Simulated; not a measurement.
# Charge trapping in a frame of liquid B2O3 from 2600 K (165 atoms)

Aim: add and remove one electron in a frame of liquid B2O3 from 2600 K (165 atoms), with atoms held and relaxed, and read trapping energy and localisation.

Method: Kohn-Sham DFT, PBE, PAW (set soft_2), plane waves.

### Step 1. Starting point

The cell holds 165 atoms: 66 B and 99 O. Cell: a = 12.541 Å, b = 12.541 Å, c = 12.541 Å, α = 90.0°, β = 90.0°, γ = 90.0°. 165 atoms (66 B, 99 O) placed at random at 1.93 g/cm³, melted at 3000 K for 20 ps at fixed volume with the Buckingham and Coulomb pair potential of Guillot and Sator (Geochim. Cosmochim. Acta 71, 1249 (2007)) with the boron terms of Wang et al. (J. Non-Cryst. Solids 498, 294 (2018)). Snapshot at the end of a hold of 10 ps at 2600 K and fixed volume.

Limits known from the start: The starting topology of bonds comes from the classical model, and needn't be the one that DFT or experiment would give. Sampling is at Γ alone, for a cell whose shortest periodic width is 13 Å. The liquid is relaxed first, so the results are those of a frozen frame at zero temperature.

### Step 2. Single point at the start

The forces at the start show how far the geometry lies from a minimum of this functional.

Contents of input.yaml:

```yaml
crystal:
  lattice:
    - [12.5412, 0.0, 0.0]
    - [0.0, 12.5412, 0.0]
    - [0.0, 0.0, 12.5412]
  atoms:
    - { symbol: B, position: [0.81853, 0.23126, 0.03196] }
    - { symbol: B, position: [0.49838, 0.08521, 0.22802] }
    - { symbol: B, position: [0.47005, 0.56877, 0.49442] }
    - { symbol: B, position: [0.06881, 0.78931, 0.99388] }
    - { symbol: B, position: [0.58109, 0.78874, 0.13385] }
    - { symbol: B, position: [0.67644, 0.63884, 0.72418] }
    - { symbol: B, position: [0.87054, 0.94264, 0.83363] }
    - { symbol: B, position: [0.34657, 0.21196, 0.41662] }
    - { symbol: B, position: [0.88718, 0.36376, 0.76109] }
    - { symbol: B, position: [0.05838, 0.59489, 0.00407] }
    - { symbol: B, position: [0.29645, 0.48003, 0.49878] }
    - { symbol: B, position: [0.23554, 0.28829, 0.23546] }
    - { symbol: B, position: [0.00289, 0.7801, 0.44698] }
    - { symbol: B, position: [0.93279, 0.10311, 0.52735] }
    - { symbol: B, position: [0.53417, 0.80177, 0.78762] }
    - { symbol: B, position: [0.97143, 0.5534, 0.81369] }
    - { symbol: B, position: [0.40282, 0.65847, 0.85158] }
    - { symbol: B, position: [0.3378, 0.50997, 0.96727] }
    - { symbol: B, position: [0.19898, 0.92397, 0.14003] }
    - { symbol: B, position: [0.0031, 0.90706, 0.60481] }
    - { symbol: B, position: [0.86502, 0.75787, 0.07364] }
    - { symbol: B, position: [0.35557, 0.85956, 0.43758] }
    - { symbol: B, position: [0.98268, 0.05579, 0.96981] }
    - { symbol: B, position: [0.87458, 0.63229, 0.34408] }
    - { symbol: B, position: [0.26924, 0.34498, 0.67206] }
    - { symbol: B, position: [0.59839, 0.09036, 0.64396] }
    - { symbol: B, position: [0.2376, 0.63404, 0.11488] }
    - { symbol: B, position: [0.0521, 0.23778, 0.85739] }
    - { symbol: B, position: [0.9887, 0.13879, 0.13587] }
    - { symbol: B, position: [0.62324, 0.91673, 0.94908] }
    - { symbol: B, position: [0.05613, 0.31604, 0.51215] }
    - { symbol: B, position: [0.48779, 0.53073, 0.27608] }
    [... 127 atom lines left out ...]
    - { symbol: O, position: [0.5761, 0.35246, 0.08608] }
    - { symbol: O, position: [0.48719, 0.70953, 0.8044] }
    - { symbol: O, position: [0.97341, 0.7388, 0.02004] }
    - { symbol: O, position: [0.75616, 0.53627, 0.96178] }
    - { symbol: O, position: [0.30946, 0.8996, 0.11481] }
    - { symbol: O, position: [0.6964, 0.05105, 0.36177] }
kpoints:
  mp_grid: { grid: [1, 1, 1] }
hamiltonian:
  xc: pbe
scf:
  occupations: { method: fermi_dirac, width: 0.224 }
output:
  forces: true
```

Launch:

```
dft run input.yaml --threads 4 --pin off --max-ram 8192MiB --backend cpu --events-out ev --progress --plain --runs-dir out
```

Numbers of over 12 decimals in the logs are rounded to 6 here.

Log:

```text
band count auto-derived: 588 (N_el = 792.0; filled up to band 396; 561 by the electrons, moments and atoms)
[...]
Pseudopotentials: kind: paw
Pseudopotential: B, paw, valence charge 3, recommended cutoff 420 eV (normal), B.paw
Pseudopotential: O, paw, valence charge 6, recommended cutoff 420 eV (normal), O.paw
[... 5 lines on functional and potentials left out ...]
Crystal: 165 atoms, lattice volume = 1972.501 Å³
Basis set: ecut = 420 eV, 38497 PW (Γ), exchange–correlation on 180×180×180 points (8 copies of the dense FFT grid, shifted against one another)
Bands: 588, of which v1, the nominal top of the filled ones, is band 396 counted from 1 (395 counted from 0)
Symmetry: 1 space group operations
Space group: P1 (ITA 1), of the structure as read, at distance tolerance 1.3e-4 Å
k-points: 1
[... 5 lines on functional and potentials left out ...]
Initial density: superposition of atomic densities (neutral atoms: chi_scale 0, normalization atom), corrected by the library's trained network
Initial wavefunctions: pseudopotential atomic-orbital guess
[...]
SCF iter   1: F=—  HF=-66552.163976 eV  |F-HF|=—  |Δ(HF+E_count)|=         —  Δρ=6.16e-3  dr2=9.12e-1  ethr=1.77e-3  ⟨swp⟩=6.0  Hψ=2595  notcnv=0  defer=33
preconditioner: auto → Resta (q_TF=auto, 2.343 Å⁻¹)  ε∞=3.0  [insulator: Δε(μ)=1.839 eV  Ē_g=16.480 eV  σ=0.224 eV  W_gap=0.97  n_scr=436 (ndim 8)  ℏωp=23.5 eV  f_vac=0.182  D(μ)=0.38/eV (n_scr^D=0)  ε∞_Penn≈3.0]
[...]
SCF iter  11: F=—  HF=-66552.044021 eV  |F-HF|=—  |Δ(HF+E_count)|=   3.44e-8  Δρ=3.07e-6  dr2=2.23e-7  ethr=1.26e-11  ⟨swp⟩=5.0  Hψ=1638  notcnv=0
SCF iter  12: F=-66552.044021 eV  HF=-66552.044021 eV  |F-HF|=1.95e-9  |Δ(HF+E_count)|=   1.64e-8  Δρ=7.43e-7  dr2=1.08e-8  ethr=1.26e-11  ⟨swp⟩=2.0  Hψ=1784  notcnv=0
SCF 1 converged in 12 iterations: F = -66552.044021 eV  dr2 = 1.08e-8
[...]
SCF converged after 12 iterations
Free energy (F): -66552.044021 eV
Harris-Foulkes:  -66552.044021 eV  (|F-HF|=1.95e-9)
Internal energy: -66551.763805 eV  (E = F + TS)
E sigma→0 (E₀):  -66551.903913 eV
Entropy (-TS):   -0.280216 eV (-1.698 meV/atom)
Fermi energy:    3.479996 eV
--- Per-component energies (eV) ---
[...]
Σ components = -66552.044021   (vs F -66552.044021, Δ=0.00e0)
--- Forces (eV/Å), atoms counted from 1 ---
  atom   1  B     -0.01866282    -0.08245665     0.25789377
  atom   2  B     -0.80879423     2.13774784     3.41400029
  atom   3  B      1.74853889    -2.22107166    -1.91882458
  atom   4  B      2.00336313     2.90790867     3.02048575
[...]
atom 165  O      1.15789982    -0.06182530    -0.49624378
  max |Σ_I F_I| component: 2.09e-5 eV/Å
```

Wall time 37 s (4 threads of Arm Neoverse V2, shared host); peak memory 3 GiB.

Reading the cycles: dr2 is the Hartree energy of the density residual (eV), the measure of convergence; HF is the Harris–Foulkes estimate of the energy, which meets the free energy F at convergence.

The r.m.s. force at the start is 1.8 eV/Å.

### Step 3. Relaxation

With the cell held, the atoms are moved downhill towards a nearby minimum.

Contents of input.yaml:

```yaml
crystal:
  lattice:
    - [12.5412, 0.0, 0.0]
    - [0.0, 12.5412, 0.0]
    - [0.0, 0.0, 12.5412]
  atoms:
    [... the 165 atom lines of step 2 ...]
kpoints:
  mp_grid: { grid: [1, 1, 1] }
hamiltonian:
  xc: pbe
scf:
  occupations: { method: fermi_dirac, width: 0.224 }
output:
  forces: true
relax:
  f_tol: 0.06
  max_steps: 150
```

Log:

```text
[...]
Crystal: 165 atoms, lattice volume = 1972.501 Å³
Basis set: ecut = 420 eV, 38497 PW (Γ), exchange–correlation on 180×180×180 points (8 copies of the dense FFT grid, shifted against one another)
Bands: 588, of which v1, the nominal top of the filled ones, is band 396 counted from 1 (395 counted from 0)
Symmetry: 1 space group operations
[...]
k-points: 1
[...]
SCF iter   1: F=—  HF=-66552.163976 eV  |F-HF|=—  |Δ(HF+E_count)|=         —  Δρ=6.16e-3  dr2=9.12e-1  ethr=1.77e-3  ⟨swp⟩=6.0  Hψ=2595  notcnv=0  defer=33
[...]
SCF iter   7: F=—  HF=-66552.044039 eV  |F-HF|=—  |Δ(HF+E_count)|=   2.53e-5  Δρ=1.04e-4  dr2=3.83e-4  ethr=9.73e-8  ⟨swp⟩=3.0  Hψ=791  notcnv=0  defer=43
SCF iter   8: F=-66552.044012 eV  HF=-66552.044018 eV  |F-HF|=5.91e-6  |Δ(HF+E_count)|=   2.14e-5  Δρ=3.21e-5  dr2=1.91e-5  ethr=1.14e-8  ⟨swp⟩=3.0  Hψ=1781  notcnv=0
SCF 1 converged in 8 iterations: F = -66552.044012 eV  dr2 = 1.91e-5
[...]
relax step   1: F+E_penalty+E_count = -66552.04401170 eV  Δ(F+E_penalty+E_count) = +0.000e0 eV  max|allowed force component| = 6.123e0 eV/Å  Δτ_max = 0.0000 Å  (8 SCF iters, dr2 threshold 9.00e-5 eV, accepted)
[...]
relax step   2: F+E_penalty+E_count = -66570.91979966 eV  Δ(F+E_penalty+E_count) = -1.888e1 eV  max|allowed force component| = 4.647e0 eV/Å  Δτ_max = 0.1948 Å  (8 SCF iters, dr2 threshold 1.00e-4 eV, accepted)
[...]
relax step   3: F+E_penalty+E_count = -66585.16219813 eV  Δ(F+E_penalty+E_count) = -1.424e1 eV  max|allowed force component| = 1.510e0 eV/Å  Δτ_max = 0.1948 Å  (8 SCF iters, dr2 threshold 1.00e-4 eV, accepted)
relax step   4: F+E_penalty+E_count = -66590.73400100 eV  Δ(F+E_penalty+E_count) = -5.572e0 eV  max|allowed force component| = 9.404e-1 eV/Å  Δτ_max = 0.1948 Å  (8 SCF iters, dr2 threshold 1.00e-4 eV, accepted)
relax step   5: F+E_penalty+E_count = -66593.66195751 eV  Δ(F+E_penalty+E_count) = -2.928e0 eV  max|allowed force component| = 7.590e-1 eV/Å  Δτ_max = 0.1949 Å  (8 SCF iters, dr2 threshold 9.34e-5 eV, accepted)
relax step   6: F+E_penalty+E_count = -66595.48178249 eV  Δ(F+E_penalty+E_count) = -1.820e0 eV  max|allowed force component| = 9.671e-1 eV/Å  Δτ_max = 0.1977 Å  (7 SCF iters, dr2 threshold 1.00e-4 eV, accepted)
relax step   7: F+E_penalty+E_count = -66596.40554950 eV  Δ(F+E_penalty+E_count) = -9.238e-1 eV  max|allowed force component| = 7.804e-1 eV/Å  Δτ_max = 0.1948 Å  (6 SCF iters, dr2 threshold 1.00e-4 eV, accepted)
relax step   8: F+E_penalty+E_count = -66597.44796217 eV  Δ(F+E_penalty+E_count) = -1.042e0 eV  max|allowed force component| = 1.164e0 eV/Å  Δτ_max = 0.1905 Å  (6 SCF iters, dr2 threshold 1.00e-4 eV, accepted)
relax step   9: F+E_penalty+E_count = -66598.54163995 eV  Δ(F+E_penalty+E_count) = -1.094e0 eV  max|allowed force component| = 1.481e0 eV/Å  Δτ_max = 0.2000 Å  (6 SCF iters, dr2 threshold 1.00e-4 eV, accepted)
relax step  10: F+E_penalty+E_count = -66599.25167702 eV  Δ(F+E_penalty+E_count) = -7.100e-1 eV  max|allowed force component| = 1.475e0 eV/Å  Δτ_max = 0.1947 Å  (6 SCF iters, dr2 threshold 1.00e-4 eV, accepted)
relax step  11: F+E_penalty+E_count = -66599.99323543 eV  Δ(F+E_penalty+E_count) = -7.416e-1 eV  max|allowed force component| = 9.233e-1 eV/Å  Δτ_max = 0.2000 Å  (6 SCF iters, dr2 threshold 1.00e-4 eV, accepted)
relax step  12: F+E_penalty+E_count = -66600.60740457 eV  Δ(F+E_penalty+E_count) = -6.142e-1 eV  max|allowed force component| = 6.579e-1 eV/Å  Δτ_max = 0.1950 Å  (6 SCF iters, dr2 threshold 1.00e-4 eV, accepted)
relax step  13: F+E_penalty+E_count = -66601.14187936 eV  Δ(F+E_penalty+E_count) = -5.345e-1 eV  max|allowed force component| = 4.145e-1 eV/Å  Δτ_max = 0.2000 Å  (6 SCF iters, dr2 threshold 1.00e-4 eV, accepted)
relax step  14: F+E_penalty+E_count = -66601.52769879 eV  Δ(F+E_penalty+E_count) = -3.858e-1 eV  max|allowed force component| = 4.384e-1 eV/Å  Δτ_max = 0.1951 Å  (6 SCF iters, dr2 threshold 6.82e-5 eV, accepted)
relax step  15: F+E_penalty+E_count = -66601.91529139 eV  Δ(F+E_penalty+E_count) = -3.876e-1 eV  max|allowed force component| = 2.095e-1 eV/Å  Δτ_max = 0.2000 Å  (6 SCF iters, dr2 threshold 7.63e-5 eV, accepted)
relax step  16: F+E_penalty+E_count = -66602.19967519 eV  Δ(F+E_penalty+E_count) = -2.844e-1 eV  max|allowed force component| = 1.345e-1 eV/Å  Δτ_max = 0.2000 Å  (7 SCF iters, dr2 threshold 1.00e-5 eV, accepted)
relax step  17: F+E_penalty+E_count = -66602.35816961 eV  Δ(F+E_penalty+E_count) = -1.585e-1 eV  max|allowed force component| = 1.528e-1 eV/Å  Δτ_max = 0.2000 Å  (7 SCF iters, dr2 threshold 4.13e-6 eV, accepted)
relax step  18: F+E_penalty+E_count = -66602.34812272 eV  Δ(F+E_penalty+E_count) = +1.005e-2 eV  max|allowed force component| = 5.141e-1 eV/Å  Δτ_max = 0.2000 Å  (7 SCF iters, dr2 threshold 9.61e-6 eV, rejected (line search))
relax step  19: F+E_penalty+E_count = -66602.39790076 eV  Δ(F+E_penalty+E_count) = -3.973e-2 eV  max|allowed force component| = 3.983e-2 eV/Å  Δτ_max = 0.1000 Å  (8 SCF iters, accepted)
relax step  20: F+E_penalty+E_count = -66602.39910630 eV  Δ(F+E_penalty+E_count) = -1.206e-3 eV  max|allowed force component| = 1.564e-1 eV/Å  Δτ_max = 0.0988 Å  (9 SCF iters, accepted)
relax step  21: F+E_penalty+E_count = -66602.38599452 eV  Δ(F+E_penalty+E_count) = +1.311e-2 eV  max|allowed force component| = 2.002e-1 eV/Å  Δτ_max = 0.0516 Å  (8 SCF iters, rejected (line search))
relax step  22: F+E_penalty+E_count = -66602.40969697 eV  Δ(F+E_penalty+E_count) = -1.059e-2 eV  max|allowed force component| = 7.407e-2 eV/Å  Δτ_max = 0.0254 Å  (8 SCF iters, accepted)
relax step  23: F+E_penalty+E_count = -66602.40436306 eV  Δ(F+E_penalty+E_count) = +5.334e-3 eV  max|allowed force component| = 1.081e-1 eV/Å  Δτ_max = 0.0750 Å  (8 SCF iters, rejected (line search))
[...]
relax step  24: F+E_penalty+E_count = -66602.41369627 eV  Δ(F+E_penalty+E_count) = -3.999e-3 eV  max|allowed force component| = 3.657e-2 eV/Å  Δτ_max = 0.0375 Å  (8 SCF iters, accepted)
SCF converged after 8 iterations
Free energy (F): -66602.413696 eV
[...]
Internal energy: -66602.411892 eV  (E = F + TS)
E sigma→0 (E₀):  -66602.412794 eV
Entropy (-TS):   -0.001804 eV (-0.011 meV/atom)
Fermi energy:    3.423323 eV
[...]
Σ components = -66602.413696   (vs F -66602.413696, Δ=0.00e0)
--- Forces (eV/Å), atoms counted from 1 ---
  atom   1  B     -0.00009628    -0.00399168    -0.00599546
  atom   2  B      0.00477274    -0.00398536     0.00755652
  atom   3  B      0.01720181    -0.00586013     0.00750464
  atom   4  B     -0.02746684     0.01896681    -0.00693307
[...]
atom 165  O     -0.01115232     0.00314157     0.00893373
  max |Σ_I F_I| component: 3.30e-5 eV/Å
--- Relaxed structure (24 steps of the walk, 21 accepted, 0 SCFs on fresh bases) ---
  F+E_penalty+E_count = -66602.41369627 eV   max|allowed force component| = 3.657e-2 eV/Å
  atoms:
    - { symbol: B, position: [0.793303, 0.257901, 0.037696] }
    - { symbol: B, position: [0.501248, 0.146219, 0.220313] }
    - { symbol: B, position: [0.462938, 0.504778, 0.485838] }
    - { symbol: B, position: [0.089287, 0.817893, 0.999508] }
[...]
- { symbol: O, position: [0.688821, 0.040706, 0.371083] }
```

Run time: 9.5 min. Hardware: 4 threads; peak memory 3 GiB; 37 min of CPU time.

The relaxation converged after 24 steps, 50.4 eV below its start, with a largest force component of 0.037 eV/Å.

(Continued in part 2 of 4.)

[Logs are printed without paths, hosts, clocks, repeated set-up lines and the standing remarks that a program may print on its own settings, such as how far it seeks lower states.]

[Hosts, paths, dates, database ids (printed as entryN), source tags and the programs' standing remarks are cut or masked in the printed files.]
